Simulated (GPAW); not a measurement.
# Bands by layer and vacuum level of monolayer H-WTe2

Aim: the bands that angle-resolved photoemission would see on monolayer H-WTe2, and the vacuum level. Spin–orbit coupling is left out of the bands unless a step names it.

Main program and level: GPAW 26.7.0; DFT, PBEsol, PAW datasets of GPAW, plane waves, scalar-relativistic.

Report form: the programs' logs are mostly left out.

## 1. Set-up

The structure is hexagonal, space group P6_3/mmc (No. 194). Conventional cell: a = 3.562 Å, b = 3.562 Å, c = 14.847 Å, α = 90.00°, β = 90.00°, γ = 120.00°. Nearest to W lie 6 Te at 2.73 Å. Nearest to Te lie 3 W at 2.73 Å. Farther neighbours and most contacts between anions are not listed.

Coordinates:

```cif
data_structure
_symmetry_space_group_name_H-M 'P6_3/mmc'
_symmetry_Int_Tables_number 194
_cell_length_a 3.5615
_cell_length_b 3.5615
_cell_length_c 14.8472
_cell_angle_alpha 90.000
_cell_angle_beta 90.000
_cell_angle_gamma 120.000
_cell_volume 163.10
loop_
_atom_site_label
_atom_site_type_symbol
_atom_site_symmetry_multiplicity
_atom_site_Wyckoff_symbol
_atom_site_fract_x
_atom_site_fract_y
_atom_site_fract_z
_atom_site_occupancy
W1 W 2 c 0.66667 0.33333 0.75000 1
Te1 Te 4 f 0.33333 0.66667 0.62918 1
```

## 2. The crystal that the slab is cut from

The crystal itself, as given and without relaxation, is the reference for what the surface changes.

run.py reads:

```python
import json
import numpy as np
from ase import Atoms
from ase.parallel import paropen
from gpaw import GPAW, PW, FermiDirac, Mixer, MixerDif, setup_paths

setup_paths.insert(0, '.')
atoms = Atoms(['W', 'W', 'Te', 'Te', 'Te', 'Te'],
              cell=[[3.561547, 0.0, 0.0], [-1.780773, 3.08439, 0.0], [0.0, 0.0, 14.847226]],
              scaled_positions=[[0.666667, 0.333333, 0.75], [0.333333, 0.666667, 0.25], [0.333333, 0.666667, 0.629185], [0.666667, 0.333333, 0.370815], [0.666667, 0.333333, 0.129185], [0.333333, 0.666667, 0.870815]],
              pbc=(True, True, True))
params = dict(mode=PW(420),
              xc='PBEsol',
              kpts={'size': (6, 6, 2), 'gamma': True},
              occupations=FermiDirac(0.02),
              nbands=-4,
              maxiter=200,
              txt='gs.txt')
atoms.calc = calc = GPAW(**params)
atoms.get_potential_energy()
ef = calc.get_fermi_level()
nk, ns = len(calc.get_ibz_k_points()), calc.get_number_of_spins()
out = dict(free=atoms.get_potential_energy(force_consistent=True), ef=ef, nel=calc.get_number_of_electrons(), cell=atoms.cell[:], frac=atoms.get_scaled_positions(wrap=False),
           eig=[[calc.get_eigenvalues(k, s) for k in range(nk)] for s in range(ns)], forces=atoms.get_forces(apply_constraint=False))
with paropen('out.json', 'w') as f:
    json.dump(out, f, default=lambda a: a.tolist())
```

Started as:

```bash
$ gpaw-setup -f PBEsol W > setup.log
$ gpaw-setup -f PBEsol Te > setup.log
$ OMP_NUM_THREADS=1 mpirun -n 4 gpaw python run.py > run.log
```

Elapsed: 24 s, on 4 MPI ranks of Arm Neoverse V1, shared host.

A gap read on the k-mesh alone can miss the band edges.

Numbers from this step:

```yaml
free_energy: -39.68 eV
fermi_energy: 7.615 eV
gap_on_the_k_mesh: 0.9422 eV
```

At this level the gap is 0.94 eV on the k-mesh of the self-consistent run, which can miss the band edges.

## 3. Relaxing the atoms

System of this step: Te2W. The cell holds 3 atoms: 2 Te and 1 W. Its edges and angles: a = 3.562 Å, b = 3.562 Å, c = 18.588 Å, α = 90.0°, β = 90.0°, γ = 120.0°. It derives from Te2W. How the cell was made: sheets cut from a layered crystal; 1 sheet. Regions: L1, 1 atom (1 Te); L2, 1 atom (1 W); L3, 1 atom (1 Te). Vacuum lies along c.

Levels and vacuum steps follow bond lengths, so the atoms are relaxed first.

run.py reads:

```python
import json
import numpy as np
from ase import Atoms
from ase.parallel import paropen
from gpaw import GPAW, PW, FermiDirac, Mixer, MixerDif, setup_paths
from ase.constraints import FixAtoms
from ase.optimize import BFGS
from ase.filters import FrechetCellFilter

setup_paths.insert(0, '.')
atoms = Atoms(['Te', 'W', 'Te'],
              cell=[[3.561547, 0.0, 0.0], [-1.780773, 3.08439, 0.0], [0.0, 0.0, 18.587538]],
              scaled_positions=[[0.666667, 0.333333, 0.596504], [0.333333, 0.666667, 0.5], [0.666667, 0.333333, 0.403496]],
              pbc=(True, True, True))
params = dict(mode=PW(420),
              xc='PBEsol',
              kpts={'size': (6, 6, 1), 'gamma': True},
              occupations=FermiDirac(0.02),
              nbands=-8,
              maxiter=200,
              txt='gs.txt',
              mixer=Mixer(0.05, 8, 80))
atoms.calc = calc = GPAW(**params)
opt = BFGS(FrechetCellFilter(atoms, mask=[1, 1, 0, 0, 0, 1]), trajectory='relax.traj', logfile='relax.log')
done = opt.run(fmax=0.03, steps=45)
atoms.get_potential_energy()
ef = calc.get_fermi_level()
nk, ns = len(calc.get_ibz_k_points()), calc.get_number_of_spins()
out = dict(free=atoms.get_potential_energy(force_consistent=True), ef=ef, nel=calc.get_number_of_electrons(), cell=atoms.cell[:], frac=atoms.get_scaled_positions(wrap=False),
           eig=[[calc.get_eigenvalues(k, s) for k in range(nk)] for s in range(ns)], forces=atoms.get_forces(apply_constraint=False), done=bool(done))
out['v'] = calc.get_electrostatic_potential().mean(axis=(0, 1))
with paropen('out.json', 'w') as f:
    json.dump(out, f, default=lambda a: a.tolist())
```

Started as:

```bash
$ gpaw-setup -f PBEsol Te > setup.log
$ gpaw-setup -f PBEsol W > setup.log
$ OMP_NUM_THREADS=1 mpirun -n 4 gpaw python run.py > run.log
```

The job ended after 59 s (4 MPI ranks; 3.9 min of CPU time).

Relaxation path:

```csv
step,energy less that of the first step (eV),largest force (eV/Å),volume (Å³)
1,0.0000,0.2019,204.19
2,-0.0109,0.0992,202.93
3,-0.0282,0.2763,197.97
4,-0.0300,0.2467,197.58
5,-0.0352,0.0054,194.87
```

```csv
cell as run,before,after,change
a (Å),3.562,3.479,-2.3 %
b (Å),3.562,3.479,-2.3 %
```

The atoms that moved most (Å, along periodic axes as changes of fractional coordinates times the final cell, across vacuum about the mean position):

```csv
atom,dx,dy,dz,length
Te1,0.000,0.000,0.019,0.019
Te3,0.000,0.000,-0.019,0.019
```

Final coordinates:

```xyz
3
Lattice="3.4793 0.0000 0.0000 -1.7397 3.0132 0.0000 0.0000 0.0000 18.5875" Properties=species:S:1:pos:R:3
Te    1.7397    1.0044   11.1069
W     0.0000    2.0088    9.2938
Te    1.7397    1.0044    7.4806
```

This step gave:

| Property | Result |
| --- | --- |
| free energy | -19.81 eV |
| Fermi energy | 1.007 eV |
| gap on the k-mesh | 1.250 eV |
| ionisation potential, upper face | 4.756 eV |
| upper vacuum level less the lowest empty level (Kohn–Sham affinity) | 3.506 eV |
| ionisation potential, lower face | 4.756 eV |

The relaxation ends with a reported largest force of 0.0054 eV/Å.

## 4. Layer-resolved bands, DOS and potential

The main run: bands along the zone's path, the DOS and the planar potential.

run.py reads:

```python
import json
import numpy as np
from ase import Atoms
from ase.parallel import paropen
from gpaw import GPAW, PW, FermiDirac, Mixer, MixerDif, setup_paths

setup_paths.insert(0, '.')
atoms = Atoms(['Te', 'W', 'Te'],
              cell=[[3.479318, -0.0, 0.0], [-1.739659, 3.013178, 0.0], [0.0, 0.0, 18.587538]],
              scaled_positions=[[0.666667, 0.333333, 0.597547], [0.333333, 0.666667, 0.5], [0.666667, 0.333333, 0.402453]],
              pbc=(True, True, True))
params = dict(mode=PW(420),
              xc='PBEsol',
              kpts={'size': (12, 12, 1), 'gamma': True},
              occupations=FermiDirac(0.02),
              nbands=-8,
              maxiter=200,
              txt='gs.txt',
              mixer=Mixer(0.05, 8, 80))
atoms.calc = calc = GPAW(**params)
atoms.get_potential_energy()
ef = calc.get_fermi_level()
nk, ns = len(calc.get_ibz_k_points()), calc.get_number_of_spins()
out = dict(free=atoms.get_potential_energy(force_consistent=True), ef=ef, nel=calc.get_number_of_electrons(), cell=atoms.cell[:], frac=atoms.get_scaled_positions(wrap=False),
           eig=[[calc.get_eigenvalues(k, s) for k in range(nk)] for s in range(ns)], forces=atoms.get_forces(apply_constraint=False))
out['v'] = calc.get_electrostatic_potential().mean(axis=(0, 1))
out['site_potential'] = calc.get_atomic_electrostatic_potentials()
dos = calc.dos(shift_fermi_level=False)
e = ef + np.arange(-30, 12, 0.05)
out['e'], out['dos'] = e - ef, dos.raw_dos(e, width=0.12)
kpts = [[0.333333, 0.333333, 0.0], [0.316667, 0.316667, 0.0], [0.3, 0.3, 0.0], [0.283333, 0.283333, 0.0], ..., [0.35, 0.3, 0.0]]  # list cut here
bands = calc.fixed_density(kpts=kpts, symmetry='off', txt='bands.txt', convergence={'bands': -2})
out['band_e'] = [[bands.get_eigenvalues(k, s) for k in range(len(kpts))] for s in range(ns)]
bands.write('bands.gpw', mode='all')
with paropen('out.json', 'w') as f:
    json.dump(out, f, default=lambda a: a.tolist())
```

Wall time 69 s (4 MPI ranks).

This step gave:

| Quantity | Value |
| --- | --- |
| free energy | -19.82 eV |
| Fermi energy | 0.7156 eV |
| gap on the k-mesh | 1.252 eV |
| ionisation potential, upper face | 4.758 eV |
| ionisation potential, lower face | 4.758 eV |

A(k,E), total over k along the path and E. Zero: valence-band maximum.

Ten even steps from '0' (0.03 eV⁻¹) to '9' (3.82 eV⁻¹), each cell a mean:
```
100012223347985432111444554211
310000001378687421123344452123
133222224651114555431112225421
335655565310000243344455543333
233332332000000013333322222332
221112210000000000100000000122
000000000000000000000000000000
321000000000000000000001111123
112333322334443321112333332211
000113456678788766643333210000
011232345644444577544322321110
332113223357776322454433354333
111132233542224531112333333111
334543344200000143100011124543
556533331000000013411122233455
332255310000000001354321111233
322323310000000001233211111123
543331122100000022222233333345
222100001222122210002211112332
000000000011211000000122232100
000000000000000000000001100000
000000000000000000000000000000
```
Columns: k along the path (Å⁻¹) from 0 to 2.85; rows upwards: E (eV) from -7.23 to 3.84.

A(k,E), top over k along the path and E. Zero: valence-band maximum.

Ten even steps from '0' (0.01 eV⁻¹) to '9' (1.25 eV⁻¹), each cell a mean:
```
000011223347985432111233443200
100000001378687421112222242011
011111114541114544321001113210
223223344310000232222221111222
111111231000000012222100000001
000011100000000000000000000000
000000000000000000000000000000
100000000000000000000000000011
001111111222222110011233221100
000012343333333443322112100000
001232222211111234432211221100
222112112123332111233333343222
110121122321112320011222223111
333432222100000022100000113533
555422220000000002211111122445
232244200000000000243211111132
212222210000000000122210011112
443221011000000012111133333334
122100001111111210001211111221
000000000001110000000122222100
000000000000000000000001000000
000000000000000000000000000000
```
Columns: k along the path (Å⁻¹) from 0 to 2.85; rows upwards: E (eV) from -7.23 to 3.84.

A(k,E), middle over k along the path and E. Zero: valence-band maximum.

Ten even steps from '_' (0.01 eV⁻¹) to '@' (1.26 eV⁻¹), each cell a mean:
```
..______............::------::........__..----::------......
==::..____________::----::----::..____....::--======::::--==
::==++--::::::::----::______::----==--::....::::--==****--::
::--++%%##****++==::__________..--::--==++##%%@@@@%%++----::
--++++====------..______________..----==============++**==--
++--....::::::..____________________....____________....--++
....____________________________________________________....
++==::....________________________________________....::==++
..--========--::::::----==----::........::......::------::..
______......--======**######**++++**##++--::----..__________
____________::--++##**++**++++####++--------::..::..________
......____..::::::--##@@@@@@%%--::::::::::........::........
________......::::++==::..::--++::____................______
::::::::....::::==::__________..==::______________....::::::
..::----::..::--..______________..--::____..::::::::--::::..
........::--::..__________________..::----::::..............
..____....::--..__________________..::::..________________..
..............--::..__________..::--::::..______________....
________________..----::::::----::______....________________
____________________..::::::..______________..______________
____________________________________________________________
____________________________________________________________
```
Columns: k along the path (Å⁻¹) from 0 to 2.85; rows upwards: E (eV) from -7.23 to 3.84.

Peaks of A(k,E) at the labelled points: for each region the eleven nearest the zero at most, each over 6 % of that point's highest, and the highest may be left out; weight and spread sum the levels within three half widths or 0.3 eV, so near peaks share levels. Peaks of the spectral function, the first 40 of 63 rows:

```csv
point,weight on,E (eV),A (1/eV),weight near the peak,rms spread of levels (eV)
K,total,-5.03,2.622,2,0.107
K,total,-4.25,1.939,1,0
K,total,-3.27,2.954,2,0.074
K,total,-1.93,1.72,1,0
K,total,-0.01,1.697,1,0
K,total,1.25,1.783,1,0
K,total,2.03,1.805,1,0
K,total,3.05,1.76,1,0
K,top,-5.07,0.699,0.531,0.107
K,top,-4.25,0.538,0.275,0
K,top,-3.31,0.955,0.649,0.073
K,top,-1.93,0.493,0.289,0
K,top,-0.01,0.217,0.125,0
K,top,2.03,0.475,0.284,0
K,top,3.05,0.256,0.136,0
K,middle,-4.97,0.242,0.162,0.101
K,middle,-4.25,0.267,0.142,0
K,middle,-3.21,0.523,0.317,0.025
K,middle,-1.93,0.256,0.141,0
K,middle,-0.01,0.988,0.596,0
K,middle,1.25,1.122,0.667,0
K,middle,2.03,0.458,0.218,0
K,middle,3.05,0.843,0.502,0
Γ,total,-5.79,1.616,1,0
Γ,total,-1.79,3.752,3,0.172
Γ,total,-0.79,4.444,3,0.072
Γ,total,3.37,4.463,4,0.148
Γ,total,3.59,4.627,5,0.259
Γ,top,-5.79,0.386,0.24,0
Γ,top,-2.13,0.561,0.456,0.172
Γ,top,-0.77,0.6,0.413,0.076
Γ,top,3.37,1.422,1.301,0.148
Γ,top,3.59,1.53,1.614,0.254
Γ,middle,-5.79,0.646,0.401,0
Γ,middle,-1.79,1.999,1.278,0.085
Γ,middle,-0.79,1.377,0.898,0.069
Γ,middle,3.59,0.627,0.564,0.187
M,total,-5.01,1.701,1,0
M,total,-3.69,1.721,1,0
M,total,-2.45,1.879,2,0.286
```

From the valence-band maximum. Table of planar mean, electrostatic potential by z:

z (Å), planar mean, electrostatic potential (eV) and a bar from the least value:
```
      0.0        4.8 ##############################
      0.5        4.8 ##############################
      1.0        4.8 ##############################
      1.5        4.8 ##############################
      2.0        4.8 ##############################
      2.5        4.8 ##############################
      3.0        4.8 ##############################
      3.5        4.8 ##############################
      4.0        4.8 ##############################
      4.5        4.7 ##############################
      5.0        4.7 ##############################
      5.5        4.5 ##############################
      6.0        3.7 #############################
      6.5        0.5 #########################
      7.0      -10.1 #############
      7.5      -21.3 
      8.0      -10.0 #############
      8.5       -5.2 ###################
      9.0      -14.8 #######
      9.5      -16.7 #####
     10.0       -6.0 ##################
     10.5       -8.0 ###############
     11.0      -20.5 #
     11.5      -12.9 ##########
     12.0       -0.7 ########################
     12.5        3.4 ############################
     13.0        4.4 ##############################
     13.5        4.7 ##############################
     14.0        4.7 ##############################
     14.5        4.8 ##############################
     15.0        4.8 ##############################
     15.5        4.8 ##############################
     16.0        4.8 ##############################
     16.5        4.8 ##############################
     17.0        4.8 ##############################
     17.5        4.8 ##############################
     18.0        4.8 ##############################
```

The DOS has structure finer than the step of the table below, so its rows give means over 0.5 eV, whole bins alone (the curve runs from -14.5 to 4.72 eV). Peaks (eV: height): -4.88: 3.75, -3.68: 3.84, -2.48: 3.52, -1.68: 4.53, -0.48: 3.54, 2.12: 5.90, 3.92: 4.05.

DOS against E, zero at the valence-band maximum; means over each step:

E (eV), DOS (states/eV/cell) and a bar:
```
    -14.0       0.00 
    -13.5       0.05 
    -13.0       0.45 ###
    -12.5       0.51 ####
    -12.0       1.07 ########
    -11.5       1.60 ############
    -11.0       2.43 ###################
    -10.5       1.87 ##############
    -10.0       0.02 
     -9.5       0.00 
     -9.0       0.00 
     -8.5       0.00 
     -8.0       0.00 
     -7.5       0.00 
     -7.0       0.00 
     -6.5       0.02 
     -6.0       0.68 #####
     -5.5       1.52 ############
     -5.0       2.36 ##################
     -4.5       1.44 ###########
     -4.0       2.29 ##################
     -3.5       2.46 ###################
     -3.0       2.34 ##################
     -2.5       2.62 ####################
     -2.0       2.49 ###################
     -1.5       3.88 ##############################
     -1.0       2.46 ###################
     -0.5       3.01 #######################
      0.0       0.43 ###
      0.5       0.00 
      1.0       0.11 #
      1.5       2.39 ##################
      2.0       3.84 ##############################
      2.5       3.50 ###########################
      3.0       1.51 ############
      3.5       2.07 ################
      4.0       3.25 #########################
```

Electrostatic potential energy averaged over the atom's compensation charge by atom:

```csv
atom,electrostatic potential energy averaged over the atom's compensation charge (eV)
Te1,-132
W2,-100
Te3,-132
```

States with weight above 0.08 nearest the zero at K of the zone, within the window kept, -6.2 to 3.9 eV (levels that the program groups as degenerate share a row):

```csv
E (eV),"weight, total","weight, top","weight, middle"
-5.16,1.00,0.28,0.05
-4.95,1.00,0.25,0.11
-4.25,1.00,0.28,0.14
-3.35,1.00,0.38,0.01
-3.20,1.00,0.27,0.31
-1.93,1.00,0.29,0.14
0.00,1.00,0.12,0.60
1.25,1.00,0.02,0.67
2.03,1.00,0.28,0.22
3.04,1.00,0.14,0.50
```

States with weight above 0.08 nearest the zero at Γ of the zone, within the window kept, -6.2 to 3.9 eV (levels that the program groups as degenerate share a row):

```csv
E (eV),"weight, total","weight, top","weight, middle"
-5.78,1.00,0.24,0.40
-2.15,1.00,0.31,0.07
-1.78,2.00,0.15,1.20
-0.82,2.00,0.23,0.65
-0.66,1.00,0.18,0.25
3.32,2.00,0.62,0.22
3.62,2.00,0.68,0.31
```

States with weight above 0.08 nearest the zero at M of the zone, within the window kept, -6.2 to 3.9 eV (levels that the program groups as degenerate share a row):

```csv
E (eV),"weight, total","weight, top","weight, middle"
-5.01,1.00,0.35,0.04
-3.69,1.00,0.23,0.36
-2.46,1.00,0.19,0.18
-1.89,1.00,0.31,0.12
-1.03,1.00,0.16,0.37
-0.38,1.00,0.31,0.09
1.93,1.00,0.04,0.74
2.17,1.00,0.16,0.39
3.07,1.00,0.18,0.43
3.52,1.00,0.24,0.15
```

The largest force component on a free atom is 0.011 eV/Å, so the atoms are at rest for these settings too.

[end of part 1 of 2]

[Logs are printed without paths, hosts, clocks, repeated set-up lines and the standing remarks that a program may print on its own settings, such as how far it seeks lower states.]

[Hosts, paths, dates, database ids (printed as entryN), source tags and the programs' standing remarks are cut or masked in the printed files.]

[Maps of the electrostatic potential energy from the unnamed code leave out the sawtooth potential of an applied field or a dipole correction, so their vacuum need not be flat; work functions include it.]
